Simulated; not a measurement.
## TaN (Fm-3m): optical mode 1 T1u, moving along [-110] against strain, fitted and tested on a withheld row

System: TaN (Fm-3m), 1 N and 1 Ta in the cell. From the study “TaN (Fm-3m) under uniaxial strain along [110]”.

Method: DFT LDA, scalar-relativistic, plane waves, PAW; PAW set soft_1. Settings shared by all rows: cutoff 420 eV, 16×16×16 k-mesh. These are harmonic frequencies at zero temperature: anharmonic shifts, linewidths and thermal expansion are left out. Spin-orbit coupling is left out, which can matter for the heavy elements here. The PAW files were made for PBE; the program adapts parts of them to the functional of the run, but their partial waves stay those of PBE, an approximation that was not tested in this session. Only the zone centre was solved, so an instability at another wavevector cannot show here.

Optical modes are counted from below at rest and tracked from member to member by their patterns, and modes that stay within 0.3 cm⁻¹ of each other stand once; labels, where given, are those at rest; the edges not held and the atoms are relaxed in each cell; all runs use 16×16×16 k points and Methfessel-Paxton smearing of 0.2 eV.

Results; the value marked ? is withheld:

```
strain (%)  optical mode 1 T1u, moving along [-110] (cm⁻¹)
        -4                                          465.24
        -3                                          455.96
        -2                                          444.76
        -1                                          432.89
         0                                          421.40
         1                                          412.70
         2                                          406.64
         3                                               ?
         4                                          391.63
```

**Question.** Fit the rows given and predict the optical mode 1 T1u, moving along [-110] at strain = 3 %.

**Law.** A mode that keeps its pattern shifts smoothly with strain, linearly at first; a cubic holds the slope and its change. In symbols, ω = c0 + c1 x + c2 x² + c3 x³, x in %, with optical mode 1 T1u, moving along [-110] in cm⁻¹.

**Fit.** Least squares on 8 rows gives c0 = 422.88, c1 = -9.9763, c2 = 0.3824 and c3 = 0.046263.

```csv
strain (%),computed,fit,computed − fit
-4,465.24,465.943,-0.703
-3,455.96,455.001,0.959
-2,444.76,443.992,0.768
-1,432.89,433.192,-0.302
0,421.40,422.880,-1.480
1,412.70,413.332,-0.632
2,406.64,404.827,1.813
4,391.63,392.054,-0.424
```

At zero strain the mode shifts by -9.98 cm⁻¹, or -2.36 %, for each percent of strain.

**Prediction.** At strain = 3 % the law predicts 397.642 cm⁻¹. The computed value is 399.94 cm⁻¹, 2.298 above the prediction (0.6 % of it). The row lies between fitted rows, so this is an interpolation. The miss is 2.3 times the rms residual of the fit, 1.009.

Wall times in the study that this comes from, which may hold more runs than are used here (LDA, TaN, 2 atoms, k-mesh 16×16×16, cutoff 420 eV), all on 4 threads of Arm Neoverse V1, shared host:

| run | runs | wall time |
| --- | --- | --- |
| cell relaxation | 10 | 3.3 to 25 s each |
| DFPT phonons | 9 | 8.4 to 37 s each |

[Logs are printed without paths, hosts, clocks, repeated set-up lines and the standing remarks that a program may print on its own settings, such as how far it seeks lower states.]

[Hosts, paths, dates, database ids (printed as entryN), source tags and the programs' standing remarks are cut or masked in the printed files.]
